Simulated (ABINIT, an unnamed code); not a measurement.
An input for ABINIT 10.8.3.22 (patched build) (AlN (P6_3/mmc)):

```
acell 3*1.0 Angstrom
rprim 
  3.312115741816 -0.000000000004 0.000000000000
  -1.656057870905 2.868376372688 0.000000000000
  0.000000000000 0.000000000000 4.187563000000
ntypat 2
znucl 13 7
natom 4
typat 1 1 2 2
xred 
  0.333333333333 0.666666666667 0.750000000000
  0.666666666667 0.333333333333 0.250000000000
  0.333333333333 0.666666666667 0.250000000000
  0.666666666667 0.333333333333 0.750000000000
pp_dirpath "pseudos"
pseudos "Al.upf, N.upf"
ecut 36
ngkpt 3 3 2
nshiftk 1
shiftk 0 0 0
kptopt 1
chksymbreak 0
iscf -2
irdden 1
istwfk *1
nband 78
nbdbuf 6
tolwfr 1e-09
nstep 60
prtvol 0
indata_prefix "in"
outdata_prefix "out"
tmpdata_prefix "tmp"
```

```sh
abinit run.abi > log
```

How long will it take on 1 MPI rank of Arm Neoverse V2, shared host, and how much memory?

It took 25 s; on shared hardware allow 13 s to 50 s. Peak host memory was 0.08 GiB.

[Paths, hosts, dates, memory and timing lines, banners, echoed tables and standing remarks are left out of the program output.]

[Logs are printed without paths, hosts, clocks, repeated set-up lines and the standing remarks that a program may print on its own settings, such as how far it seeks lower states.]

[Runs of the session that timed out or met a known fault of the program may be left out.]

[Hosts, paths, dates, database ids (printed as entryN), source tags and the programs' standing remarks are cut or masked in the printed files.]

[G0W0 gaps are taken among the corrected bands and points alone; a level outside them can change the order at an edge.]

[Where the unnamed code stands beside ABINIT at settings called matched, ABINIT's density can come from a denser mesh and the files from another edition; pairs whose starting gaps differed by over 0.03 eV were left out, so agreement reads better than it is.]
